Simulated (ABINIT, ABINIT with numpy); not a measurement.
## Zero-point renormalisation of the gap of AlN (scaled on purpose to 1.04 of the tabulated volume) by perturbation theory

Wanted: Fan–Migdal and Debye–Waller terms at the band edges of AlN (scaled on purpose to 1.04 of the tabulated volume), and their convergence with the wavevector mesh.

Calculated with ABINIT 10.8.3; DFT LDA, scalar-relativistic, plane waves, PseudoDojo norm-conserving pseudopotentials.

This is a report of a sequence of runs, with most program output left out.

### Step 1. Starting point

The structure is cubic, space group Fm-3m (No. 225). Conventional cell: a = 4.123 Å, b = 4.123 Å, c = 4.123 Å, α = 90.00°, β = 90.00°, γ = 90.00°. Nearest to Al lie 6 N at 2.06 Å. N has 6 Al at 2.06 Å nearest. Farther neighbours and most contacts between anions are not listed.

### Step 2. Ground state

The ground state, with its potential written out for the Sternheimer part of the self-energy.

File gs.abi:

```
# ground state
tolvrs 1.0d-16
prtden 1
prtwf 1

# basis, mesh and filling
ecut 42.0
ngkpt 8 8 8
nshiftk 1
shiftk 0.0 0.0 0.0
istwfk *1
occopt 1
nband 4
nstep 100
diemac 9.0
prtebands 0
prtgsr 0

# cell and atoms
acell 5.508751493 5.508751493 5.508751493
rprim 
    -0.7071067812 0.0 0.7071067812
    0.0 0.7071067812 0.7071067812
    -0.7071067812 0.7071067812 0.0
ntypat 2
znucl 13 7
natom 2
typat 1 2
xred 
    0.5 0.5 0.5
    0.0 0.0 0.0
pp_dirpath "./pseudo"
pseudos "Al.upf, N.upf"

prtpot 1
```

Run with:

```bash
OMP_NUM_THREADS=1 mpirun -n 4 abinit gs.abi > gs.log
```

Elapsed: 15 s, on 4 MPI ranks of Intel Xeon at 2.70GHz, shared host; peak memory 0.08 GiB.

Numbers from this step:

```
free energy     : -349.2001 eV
volume per atom : 8.758 Å³
pressure        : -20.36 GPa
```

The run ends at a pressure of -20.36 GPa.

### Step 3. Linear response on the coarse mesh

Phonons and first-order potentials on the 4×4×4 mesh, with the field response for the long-range dipole terms.

File dfpt.abi:

```
ndtset 9

# common to the responses
getwfk_filepath "gso_WFK"
nqpt 1
kptopt 3
rfphon 1
rfatpol 1 2
rfdir 1 1 1
tolvrs 1.0d-08
prtpot 1
prtwf 0
prepgkk 0

# d/dk
qpt1 0.0 0.0 0.0
kptopt1 2
rfphon1 0
rfelfd1 2
iscf1 -3
tolvrs1 0.0
tolwfr1 1.0d-18
prtwf1 1
prtpot1 0

# zone centre: displacements and field
qpt2 0.0 0.0 0.0
kptopt2 2
rfelfd2 3
getddk2 1

# the other wavevectors
qpt3 0.25 0.0 0.0
qpt4 0.5 0.0 0.0
qpt5 0.25 0.25 0.0
qpt6 0.5 0.25 0.0
qpt7 -0.25 0.25 0.0
qpt8 0.5 0.5 0.0
qpt9 -0.25 0.5 0.25
getwfq_filepath3 "gso_WFK"
getwfq_filepath4 "gso_WFK"
getwfq_filepath5 "gso_WFK"
getwfq_filepath6 "gso_WFK"
getwfq_filepath7 "gso_WFK"
getwfq_filepath8 "gso_WFK"
getwfq_filepath9 "gso_WFK"

# basis, mesh and filling
ecut 42.0
ngkpt 8 8 8
nshiftk 1
shiftk 0.0 0.0 0.0
istwfk *1
occopt 1
nband 4
nstep 100
diemac 9.0
prtebands 0
prtgsr 0

# cell and atoms
acell 5.508751493 5.508751493 5.508751493
rprim 
    -0.7071067812 0.0 0.7071067812
    0.0 0.7071067812 0.7071067812
    -0.7071067812 0.7071067812 0.0
ntypat 2
znucl 13 7
natom 2
typat 1 2
xred 
    0.5 0.5 0.5
    0.0 0.0 0.0
pp_dirpath "./pseudo"
pseudos "Al.upf, N.upf"
```

Run with:

```bash
OMP_NUM_THREADS=1 mpirun -n 4 abinit dfpt.abi > dfpt.log
```

Wall time 20 min (4 MPI ranks); peak memory 0.14 GiB; 80 min of CPU time.

ε∞:

```
5.29 0.00 0.00
0.00 5.29 0.00
0.00 0.00 5.29
```

The ε∞ is isotropic, 5.29.

### Step 4. Bands for the sum, k-mesh 4×4×4

The sum over wavevectors needs wavefunctions at k + q, with a few empty bands.

File nscf4_14.abi:

```
# bands on the mesh of the sum
iscf -2
getden_filepath "gso_DEN"
tolwfr 1.0d-16
nbdbuf 4
prtwf 1

# basis, mesh and filling
ecut 42.0
ngkpt 4 4 4
nshiftk 1
shiftk 0.0 0.0 0.0
istwfk *1
occopt 1
nband 18
nstep 100
diemac 9.0
prtebands 0
prtgsr 0

# cell and atoms
acell 5.508751493 5.508751493 5.508751493
rprim 
    -0.7071067812 0.0 0.7071067812
    0.0 0.7071067812 0.7071067812
    -0.7071067812 0.7071067812 0.0
ntypat 2
znucl 13 7
natom 2
typat 1 2
xred 
    0.5 0.5 0.5
    0.0 0.0 0.0
pp_dirpath "./pseudo"
pseudos "Al.upf, N.upf"
```

Run with:

```bash
OMP_NUM_THREADS=1 mpirun -n 4 abinit nscf4_14.abi > nscf4_14.log
```

The job ended after 5.1 s (4 MPI ranks; peak memory 0.07 GiB; 19 s of CPU time).

This step gave:

| Property | Result |
| --- | --- |
| gap on the mesh of this run | 3.943 eV |

### Step 5. The electron–phonon self-energy, k-mesh 4×4×4, fine mesh 4×4×4

The Fan–Migdal and Debye–Waller terms at the band edges. High empty bands enter by the Sternheimer equation, and the divergence of polar coupling at the zone centre is integrated analytically.

File eph_q4.abi:

```
# electron-phonon self-energy
optdriver 7
eph_task 4
getddb_filepath "merged_DDB"
getdvdb_filepath "merged_DVDB"
getwfk_filepath "nscf4_14o_WFK"
getpot_filepath "gso_POT"
ddb_ngqpt 4 4 4
eph_ngqpt_fine 4 4 4
eph_stern 1
eph_intmeth 1
zcut 0.01 eV
tmesh 0.0 100.0 9
gw_qprange 0
symsigma 1
eph_frohl_ntheta 12
nfreqsp 241
freqspmax 2.4 eV
prtphdos 0
mixprec 1
boxcutmin 1.1
tolwfr 1.0d-14

# basis, mesh and filling
ecut 42.0
ngkpt 4 4 4
nshiftk 1
shiftk 0.0 0.0 0.0
istwfk *1
occopt 1
nband 14
nstep 100
diemac 9.0
prtebands 0
prtgsr 0

# cell and atoms
acell 5.508751493 5.508751493 5.508751493
rprim 
    -0.7071067812 0.0 0.7071067812
    0.0 0.7071067812 0.7071067812
    -0.7071067812 0.7071067812 0.0
ntypat 2
znucl 13 7
natom 2
typat 1 2
xred 
    0.5 0.5 0.5
    0.0 0.0 0.0
pp_dirpath "./pseudo"
pseudos "Al.upf, N.upf"
```

File mrgddb.in:

```
merged_DDB
merged
8
dfpto_DS2_DDB
dfpto_DS3_DDB
dfpto_DS4_DDB
dfpto_DS5_DDB
dfpto_DS6_DDB
dfpto_DS7_DDB
dfpto_DS8_DDB
dfpto_DS9_DDB
```

File mrgdv.in:

```
merged_DVDB
merged
28
dfpto_DS2_POT1
dfpto_DS2_POT4
dfpto_DS3_POT1
dfpto_DS3_POT2
dfpto_DS3_POT4
dfpto_DS3_POT5
dfpto_DS4_POT1
dfpto_DS4_POT2
dfpto_DS4_POT4
dfpto_DS4_POT5
dfpto_DS5_POT1
dfpto_DS5_POT4
dfpto_DS6_POT1
dfpto_DS6_POT2
dfpto_DS6_POT3
dfpto_DS6_POT4
dfpto_DS6_POT5
dfpto_DS6_POT6
dfpto_DS7_POT1
dfpto_DS7_POT3
dfpto_DS7_POT4
dfpto_DS7_POT6
dfpto_DS8_POT1
dfpto_DS8_POT4
dfpto_DS9_POT1
dfpto_DS9_POT2
dfpto_DS9_POT4
dfpto_DS9_POT5
```

Run with:

```bash
OMP_NUM_THREADS=1 mpirun -n 4 abinit eph_q4.abi > eph_q4.log
```

The job ended after 7.7 s (4 MPI ranks; peak memory 0.09 GiB; 30 s of CPU time).

Bands 1 to 4 are filled. Self energy, by row:

```tsv
T (K)	k1	k2	k3	band	E_KS (eV)	E_QP (eV)	E_QP - E_KS (eV)	Re Sigma(E_KS) (eV)	Im Sigma(E_KS) (eV)	Z	Fan-Migdal (eV)	Debye-Waller (eV)
0	0	0	0	2	8.747	9.03	0.282	0.313	-0.001	0.901	-2.756	3.069
0	0	0	0	3	8.747	9.03	0.282	0.313	-0.001	0.901	-2.756	3.069
0	0	0	0	4	8.747	9.03	0.282	0.313	-0.001	0.901	-2.756	3.069
0	0	0	0	5	13.71	13.31	-0.393	-0.407	0	0.965	-0.778	0.371
300	0	0	0	2	8.747	9.026	0.279	0.319	-0.001	0.876	-3.651	3.969
300	0	0	0	3	8.747	9.026	0.279	0.319	-0.001	0.876	-3.651	3.969
300	0	0	0	4	8.747	9.026	0.279	0.319	-0.001	0.876	-3.651	3.969
300	0	0	0	5	13.71	13.28	-0.426	-0.444	0	0.959	-0.94	0.496
600	0	0	0	2	8.747	9.026	0.279	0.343	-0.002	0.815	-6.014	6.356
600	0	0	0	3	8.747	9.026	0.279	0.343	-0.002	0.815	-6.014	6.356
600	0	0	0	4	8.747	9.026	0.279	0.343	-0.002	0.815	-6.014	6.356
600	0	0	0	5	13.71	13.19	-0.516	-0.549	-0.001	0.94	-1.356	0.808
0	0.5	0.5	0	3	6.089	6.306	0.217	0.239	-0.001	0.91	-1.851	2.09
0	0.5	0.5	0	4	6.089	6.306	0.217	0.239	-0.001	0.91	-1.851	2.09
0	0.5	0.5	0	5	12.69	12.4	-0.294	-0.301	0	0.974	-0.44	0.138
300	0.5	0.5	0	3	6.089	6.296	0.207	0.232	-0.001	0.891	-2.475	2.707
300	0.5	0.5	0	4	6.089	6.296	0.207	0.232	-0.001	0.891	-2.475	2.707
300	0.5	0.5	0	5	12.69	12.39	-0.302	-0.313	0	0.967	-0.534	0.221
600	0.5	0.5	0	3	6.089	6.274	0.185	0.22	-0.002	0.842	-4.119	4.339
600	0.5	0.5	0	4	6.089	6.274	0.185	0.22	-0.002	0.842	-4.119	4.339
600	0.5	0.5	0	5	12.69	12.37	-0.325	-0.343	-0.001	0.949	-0.731	0.388
```

Non-adiabatic Allen-Heine-Cardona theory, fixed cell. The shift of the fundamental gap, on the mass shell by temperature:

```tsv
temperature (K)	shift of the fundamental gap, on the mass shell (meV)
0	-614
100	-616
200	-621
300	-632
400	-647
500	-665
600	-686
700	-707
800	-730
```

### Step 6. Self-energy, k-mesh 8×8×8, fine mesh 8×8×8

A denser mesh for the sum, with the potentials interpolated from the coarse one.

eph_q8.abi, as its differences from eph_q4.abi of step 5:

```diff
@@ -5,6 +5,6 @@
 getdvdb_filepath "merged_DVDB"
-getwfk_filepath "nscf4_14o_WFK"
+getwfk_filepath "nscf8_14o_WFK"
 getpot_filepath "gso_POT"
 ddb_ngqpt 4 4 4
-eph_ngqpt_fine 4 4 4
+eph_ngqpt_fine 8 8 8
 eph_stern 1
@@ -25,3 +25,3 @@
 ecut 42.0
-ngkpt 4 4 4
+ngkpt 8 8 8
 nshiftk 1
```

Run with:

```bash
OMP_NUM_THREADS=1 mpirun -n 4 abinit eph_q8.abi > eph_q8.log
```

Run time: 13 s. Hardware: 4 MPI ranks; peak memory 0.09 GiB; 50 s of CPU time.

Bands 1 to 4 are filled; E_QP and Z are left blank where the level sits near a pole and the linearised equation fails. Self energy, by row:

```tsv
T (K)	k1	k2	k3	band	E_KS (eV)	E_QP (eV)	E_QP - E_KS (eV)	Re Sigma(E_KS) (eV)	Im Sigma(E_KS) (eV)	Z	Fan-Migdal (eV)	Debye-Waller (eV)
0	0	0	0	2	8.747	8.924	0.176	0.22	-0.002	0.802	-2.893	3.113
0	0	0	0	3	8.747	8.924	0.176	0.22	-0.002	0.802	-2.893	3.113
0	0	0	0	4	8.747	8.924	0.176	0.22	-0.002	0.802	-2.893	3.113
0	0	0	0	5	13.71	-	-	-0.302	-0.014	-	-0.679	0.377
300	0	0	0	2	8.747	8.918	0.171	0.231	-0.004	0.738	-3.923	4.154
300	0	0	0	3	8.747	8.918	0.171	0.231	-0.004	0.738	-3.923	4.154
300	0	0	0	4	8.747	8.918	0.171	0.231	-0.004	0.738	-3.923	4.154
300	0	0	0	5	13.71	-	-	-0.343	-0.015	-	-0.864	0.52
600	0	0	0	2	8.747	8.905	0.158	0.284	-0.008	0.557	-6.435	6.719
600	0	0	0	3	8.747	8.905	0.158	0.284	-0.008	0.557	-6.435	6.719
600	0	0	0	4	8.747	8.905	0.158	0.284	-0.008	0.557	-6.435	6.719
600	0	0	0	5	13.71	-	-	-0.459	-0.018	-	-1.314	0.855
0	0.5	0.5	0	3	6.089	-	-	-0.057	-0.122	-	-2.177	2.12
0	0.5	0.5	0	4	6.089	-	-	-0.057	-0.122	-	-2.177	2.12
0	0.5	0.5	0	5	12.69	12.5	-0.188	-0.196	0	0.957	-0.338	0.142
300	0.5	0.5	0	3	6.089	-	-	-0.073	-0.128	-	-2.907	2.834
300	0.5	0.5	0	4	6.089	-	-	-0.073	-0.128	-	-2.907	2.834
300	0.5	0.5	0	5	12.69	12.49	-0.2	-0.211	-0.001	0.949	-0.445	0.234
600	0.5	0.5	0	3	6.089	-	-	-0.12	-0.154	-	-4.706	4.586
600	0.5	0.5	0	4	6.089	-	-	-0.12	-0.154	-	-4.706	4.586
600	0.5	0.5	0	5	12.69	12.46	-0.233	-0.253	-0.001	0.924	-0.667	0.414
```

Non-adiabatic Allen-Heine-Cardona theory, fixed cell. Shift of the fundamental gap, on the mass shell against temperature:

```tsv
temperature (K)	shift of the fundamental gap, on the mass shell (meV)
0	-416
100	-418
200	-425
300	-442
400	-468
500	-500
600	-537
700	-575
800	-615
```

On the mass shell the zero-point shift moves by +198 meV from the mesh before.

### Step 7. The electron–phonon self-energy, k-mesh 16×16×16, fine mesh 16×16×16

eph_q16.abi, as its differences from eph_q8.abi of step 6:

```diff
@@ -5,6 +5,6 @@
 getdvdb_filepath "merged_DVDB"
-getwfk_filepath "nscf8_14o_WFK"
+getwfk_filepath "nscf16_14o_WFK"
 getpot_filepath "gso_POT"
 ddb_ngqpt 4 4 4
-eph_ngqpt_fine 8 8 8
+eph_ngqpt_fine 16 16 16
 eph_stern 1
@@ -25,3 +25,3 @@
 ecut 42.0
-ngkpt 8 8 8
+ngkpt 16 16 16
 nshiftk 1
```

Run with:

```bash
OMP_NUM_THREADS=1 mpirun -n 4 abinit eph_q16.abi > eph_q16.log
```

Wall time 57 s (4 MPI ranks); peak memory 0.11 GiB; 3.8 min of CPU time.

Bands 1 to 4 are filled; E_QP and Z are left blank where the level sits near a pole and the linearised equation fails. Self energy, by row:

```tsv
T (K)	k1	k2	k3	band	E_KS (eV)	E_QP (eV)	E_QP - E_KS (eV)	Re Sigma(E_KS) (eV)	Im Sigma(E_KS) (eV)	Z	Fan-Migdal (eV)	Debye-Waller (eV)
0	0	0	0	2	8.747	8.877	0.129	0.192	-0.005	0.674	-2.936	3.128
0	0	0	0	3	8.747	8.877	0.129	0.192	-0.005	0.674	-2.936	3.128
0	0	0	0	4	8.747	8.877	0.129	0.192	-0.005	0.674	-2.936	3.128
0	0	0	0	5	13.71	13.48	-0.228	-0.252	-0.003	0.904	-0.63	0.379
300	0	0	0	2	8.747	8.866	0.119	0.205	-0.008	0.58	-4.068	4.272
300	0	0	0	3	8.747	8.866	0.119	0.205	-0.008	0.58	-4.068	4.272
300	0	0	0	4	8.747	8.866	0.119	0.205	-0.008	0.58	-4.068	4.272
300	0	0	0	5	13.71	13.45	-0.261	-0.295	-0.004	0.886	-0.83	0.535
600	0	0	0	2	8.747	-	-	0.253	-0.018	-	-6.701	6.954
600	0	0	0	3	8.747	-	-	0.253	-0.018	-	-6.701	6.954
600	0	0	0	4	8.747	-	-	0.253	-0.018	-	-6.701	6.954
600	0	0	0	5	13.71	13.36	-0.345	-0.419	-0.005	0.824	-1.304	0.885
0	0.5	0.5	0	3	6.089	-	-	0.159	-0.134	-	-1.972	2.13
0	0.5	0.5	0	4	6.089	-	-	0.159	-0.134	-	-1.972	2.13
0	0.5	0.5	0	5	12.69	12.55	-0.139	-0.154	-0.001	0.903	-0.297	0.143
300	0.5	0.5	0	3	6.089	-	-	0.153	-0.155	-	-2.761	2.914
300	0.5	0.5	0	4	6.089	-	-	0.153	-0.155	-	-2.761	2.914
300	0.5	0.5	0	5	12.69	12.54	-0.152	-0.171	-0.001	0.888	-0.412	0.241
600	0.5	0.5	0	3	6.089	-	-	0.155	-0.223	-	-4.592	4.747
600	0.5	0.5	0	4	6.089	-	-	0.155	-0.223	-	-4.592	4.747
600	0.5	0.5	0	5	12.69	12.51	-0.185	-0.224	-0.002	0.824	-0.652	0.427
```

Non-adiabatic Allen-Heine-Cardona theory, fixed cell. Table of shift of the fundamental gap, on the mass shell by temperature:

```tsv
temperature (K)	shift of the fundamental gap, on the mass shell (meV)
0	-346
100	-348
200	-357
300	-376
400	-403
500	-438
600	-477
700	-520
800	-563
```

On the mass shell the zero-point shift moves by +70 meV from the mesh before.

### Step 8. Bands for the sum, k-mesh 24×24×24

Against step 4, at the same geometry, the k-mesh changes.

nscf24_14.abi, as its differences from nscf4_14.abi of step 4:

```diff
@@ -9,3 +9,3 @@
 ecut 42.0
-ngkpt 4 4 4
+ngkpt 24 24 24
 nshiftk 1
```

The mesh is denser.

Run with:

```bash
OMP_NUM_THREADS=1 mpirun -n 4 abinit nscf24_14.abi > nscf24_14.log
```

The job ended after 96 s (4 MPI ranks; peak memory 0.12 GiB; 6.4 min of CPU time).

### Step 9. The electron–phonon self-energy, k-mesh 24×24×24, fine mesh 24×24×24

eph_q24.abi, as its differences from eph_q16.abi of step 7:

```diff
@@ -5,6 +5,6 @@
 getdvdb_filepath "merged_DVDB"
-getwfk_filepath "nscf16_14o_WFK"
+getwfk_filepath "nscf24_14o_WFK"
 getpot_filepath "gso_POT"
 ddb_ngqpt 4 4 4
-eph_ngqpt_fine 16 16 16
+eph_ngqpt_fine 24 24 24
 eph_stern 1
@@ -25,3 +25,3 @@
 ecut 42.0
-ngkpt 16 16 16
+ngkpt 24 24 24
 nshiftk 1
```

Run with:

```bash
OMP_NUM_THREADS=1 mpirun -n 4 abinit eph_q24.abi > eph_q24.log
```

Run time: 1.9 min. Hardware: 4 MPI ranks; peak memory 0.16 GiB.

Bands 1 to 4 are filled; E_QP and Z are left blank where the level sits near a pole and the linearised equation fails. Self energy, by row:

```tsv
T (K)	k1	k2	k3	band	E_KS (eV)	E_QP (eV)	E_QP - E_KS (eV)	Re Sigma(E_KS) (eV)	Im Sigma(E_KS) (eV)	Z	Fan-Migdal (eV)	Debye-Waller (eV)
0	0	0	0	2	8.747	8.864	0.117	0.188	-0.006	0.62	-2.943	3.131
0	0	0	0	3	8.747	8.864	0.117	0.188	-0.006	0.62	-2.943	3.131
0	0	0	0	4	8.747	8.864	0.117	0.188	-0.006	0.62	-2.943	3.131
0	0	0	0	5	13.71	13.5	-0.205	-0.248	-0.003	0.826	-0.627	0.379
300	0	0	0	2	8.747	8.865	0.118	0.2	-0.012	0.589	-4.113	4.312
300	0	0	0	3	8.747	8.865	0.118	0.2	-0.012	0.589	-4.113	4.312
300	0	0	0	4	8.747	8.865	0.118	0.2	-0.012	0.589	-4.113	4.312
300	0	0	0	5	13.71	13.47	-0.231	-0.294	-0.005	0.785	-0.834	0.54
600	0	0	0	2	8.747	8.868	0.121	0.241	-0.039	0.501	-6.793	7.034
600	0	0	0	3	8.747	8.868	0.121	0.241	-0.039	0.501	-6.793	7.034
600	0	0	0	4	8.747	8.868	0.121	0.241	-0.039	0.501	-6.793	7.034
600	0	0	0	5	13.71	13.45	-0.259	-0.436	-0.013	0.594	-1.33	0.895
0	0.5	0.5	0	3	6.089	-	-	0.115	-0.183	-	-2.017	2.133
0	0.5	0.5	0	4	6.089	-	-	0.115	-0.183	-	-2.017	2.133
0	0.5	0.5	0	5	12.69	12.57	-0.124	-0.147	-0.002	0.845	-0.29	0.143
300	0.5	0.5	0	3	6.089	-	-	0.103	-0.213	-	-2.839	2.941
300	0.5	0.5	0	4	6.089	-	-	0.103	-0.213	-	-2.839	2.941
300	0.5	0.5	0	5	12.69	12.56	-0.133	-0.168	-0.005	0.791	-0.412	0.243
600	0.5	0.5	0	3	6.089	-	-	0.086	-0.304	-	-4.716	4.801
600	0.5	0.5	0	4	6.089	-	-	0.086	-0.304	-	-4.716	4.801
600	0.5	0.5	0	5	12.69	12.55	-0.142	-0.251	-0.029	0.564	-0.683	0.432
```

Non-adiabatic Allen-Heine-Cardona theory, fixed cell. The shift of the fundamental gap, on the mass shell by temperature:

```tsv
temperature (K)	shift of the fundamental gap, on the mass shell (meV)
0	-335
100	-337
200	-347
300	-368
400	-402
500	-444
600	-492
700	-545
800	-600
```

On the mass shell the zero-point shift moves by +11 meV from the mesh before.

### Step 10. Self-energy on 24×24×24, no Fröhlich term, k-mesh 24×24×24, fine mesh 24×24×24

eph_q24-nofrohl.abi, as its differences from eph_q24.abi of step 9:

```diff
@@ -15,3 +15,3 @@
 symsigma 1
-eph_frohl_ntheta 12
+eph_frohl_ntheta 0
 nfreqsp 241
```

Run with:

```bash
OMP_NUM_THREADS=1 mpirun -n 4 abinit eph_q24-nofrohl.abi > eph_q24-nofrohl.log
```

Elapsed: 2.1 min, on 4 MPI ranks; peak memory 0.16 GiB; 8.2 min of CPU time.

Numbers from this step:

- zero-point shift, linearised: -178 meV
- zero-point shift on the mass shell: -250 meV
- valence shift: 145 meV, on the mass shell, 0 K
- conduction shift: -105 meV, on the mass shell, 0 K
- gap shift at 300 K: -283 meV

Bands 1 to 4 are filled; E_QP and Z are left blank where the level sits near a pole and the linearised equation fails. Self energy, by row:

```tsv
T (K)	k1	k2	k3	band	E_KS (eV)	E_QP (eV)	E_QP - E_KS (eV)	Re Sigma(E_KS) (eV)	Im Sigma(E_KS) (eV)	Z	Fan-Migdal (eV)	Debye-Waller (eV)
0	0	0	0	2	8.747	8.837	0.09	0.145	-0.006	0.62	-2.986	3.131
0	0	0	0	3	8.747	8.837	0.09	0.145	-0.006	0.62	-2.986	3.131
0	0	0	0	4	8.747	8.837	0.09	0.145	-0.006	0.62	-2.986	3.131
0	0	0	0	5	13.71	13.54	-0.17	-0.205	-0.003	0.826	-0.584	0.379
300	0	0	0	2	8.747	8.84	0.092	0.157	-0.012	0.589	-4.156	4.312
300	0	0	0	3	8.747	8.84	0.092	0.157	-0.012	0.589	-4.156	4.312
300	0	0	0	4	8.747	8.84	0.092	0.157	-0.012	0.589	-4.156	4.312
300	0	0	0	5	13.71	13.51	-0.197	-0.251	-0.005	0.785	-0.791	0.54
600	0	0	0	2	8.747	8.847	0.099	0.199	-0.039	0.501	-6.835	7.034
600	0	0	0	3	8.747	8.847	0.099	0.199	-0.039	0.501	-6.835	7.034
600	0	0	0	4	8.747	8.847	0.099	0.199	-0.039	0.501	-6.835	7.034
600	0	0	0	5	13.71	13.47	-0.233	-0.393	-0.013	0.594	-1.288	0.895
0	0.5	0.5	0	3	6.089	-	-	0.073	-0.183	-	-2.06	2.133
0	0.5	0.5	0	4	6.089	-	-	0.073	-0.183	-	-2.06	2.133
0	0.5	0.5	0	5	12.69	12.6	-0.088	-0.105	-0.002	0.845	-0.247	0.143
300	0.5	0.5	0	3	6.089	-	-	0.06	-0.213	-	-2.882	2.941
300	0.5	0.5	0	4	6.089	-	-	0.06	-0.213	-	-2.882	2.941
300	0.5	0.5	0	5	12.69	12.59	-0.099	-0.126	-0.005	0.791	-0.369	0.243
600	0.5	0.5	0	3	6.089	-	-	0.043	-0.304	-	-4.758	4.801
600	0.5	0.5	0	4	6.089	-	-	0.043	-0.304	-	-4.758	4.801
600	0.5	0.5	0	5	12.69	12.57	-0.118	-0.209	-0.029	0.564	-0.64	0.432
```

Non-adiabatic Allen-Heine-Cardona theory, fixed cell. Shift of the fundamental gap, on the mass shell against temperature:

```tsv
temperature (K)	shift of the fundamental gap, on the mass shell (meV)
0	-250
100	-252
200	-261
300	-283
400	-316
500	-359
600	-408
700	-459
800	-514
```

This run: without the analytic Froehlich term at the zone centre.

Side by side:

```tsv
quantity	this run	reference run on the same mesh	difference
zero-point shift on the mass shell (meV)	-250	-335	85
valence shift (meV, on the mass shell, 0 K)	145	188	-43
conduction shift (meV, on the mass shell, 0 K)	-105	-147	42
gap shift at 300 K (meV)	-283	-368	85
```

The two runs differ clearly in the conduction shift: -105 meV, on the mass shell, 0 K against -147 meV, on the mass shell, 0 K.

### Step 11. Convergence with the mesh

This step: DFT LDA, scalar-relativistic, plane waves, PseudoDojo norm-conserving pseudopotentials (ABINIT with numpy post-processing).

Hardware: a CPU of Intel Xeon at 2.70GHz, shared host.

Fundamental gap on each mesh; potentials interpolated from the coarse mesh. Series, by row:

```tsv
mesh of the sum	Kohn-Sham gap (eV)	zero-point shift, linearised quasiparticle equation (meV)	zero-point shift on the mass shell (meV)	the same without the Froehlich term at the zone centre (meV)	shift at 300 K on the mass shell (meV)	CPU time with the phonons (s)
4x4x4	3.944	-576	-614	-100	-632	4903
8x8x8	3.944	-364	-416	-160	-442	4953
16x16x16	3.944	-268	-346	-218	-376	5234
24x24x24	3.944	-241	-335	-250	-368	5703
```

### Step 12. Summary of results

* Kohn–Sham gap: 3.94 eV
* zero-point shift of the gap, 4×4×4 wavevectors: -614 meV on the mass shell, -576 meV linearised
* zero-point shift of the gap, 8×8×8 wavevectors: -416 meV on the mass shell, -364 meV linearised
* zero-point shift of the gap, 16×16×16 wavevectors: -346 meV on the mass shell, -268 meV linearised
* zero-point shift of the gap, 24×24×24 wavevectors: -335 meV on the mass shell, -241 meV linearised
* shift at 300 K, densest mesh: -368 meV

Zero-point motion shifts the gap of AlN (scaled on purpose to 1.04 of the tabulated volume) by -335 meV on the densest mesh, 8 % of the Kohn–Sham gap, and heating to 300 K adds -33 meV. The cell is of space group Fm-3m, at a pressure of -20 GPa at this level. On the densest mesh the valence top moves by +188 meV and the conduction bottom by -147 meV at 0 K. The last refinement of the mesh changed the shift by +11 meV, which is small against the shift. A quasiparticle weight far from one shows that the linearised equation is unreliable here; the on-shell value is the steadier one. The Fröhlich pole makes the plain sum converge as a + b/N at large N. The last two meshes, N = 16 and 24, extrapolate to a = -314 meV, against -335 meV with the analytic term on the densest mesh; coarser meshes do not yet follow the law. Without the analytic Fröhlich term at the zone centre the densest mesh gives -250 meV against -335 meV with it. The difference is the size of the analytic term on this mesh. Thermal expansion and anharmonic terms are left out, and cutoffs and meshes are modest. On the mass shell means the self-energy taken at the Kohn–Sham level; linearised means that value times the weight Z.

[Launcher and loader lines and one remark on files are left out of these logs.]

[Logs are printed without paths, hosts, clocks, repeated set-up lines and the standing remarks that a program may print on its own settings, such as how far it seeks lower states.]

[Hosts, paths, dates, database ids (printed as entryN), source tags and the programs' standing remarks are cut or masked in the printed files.]
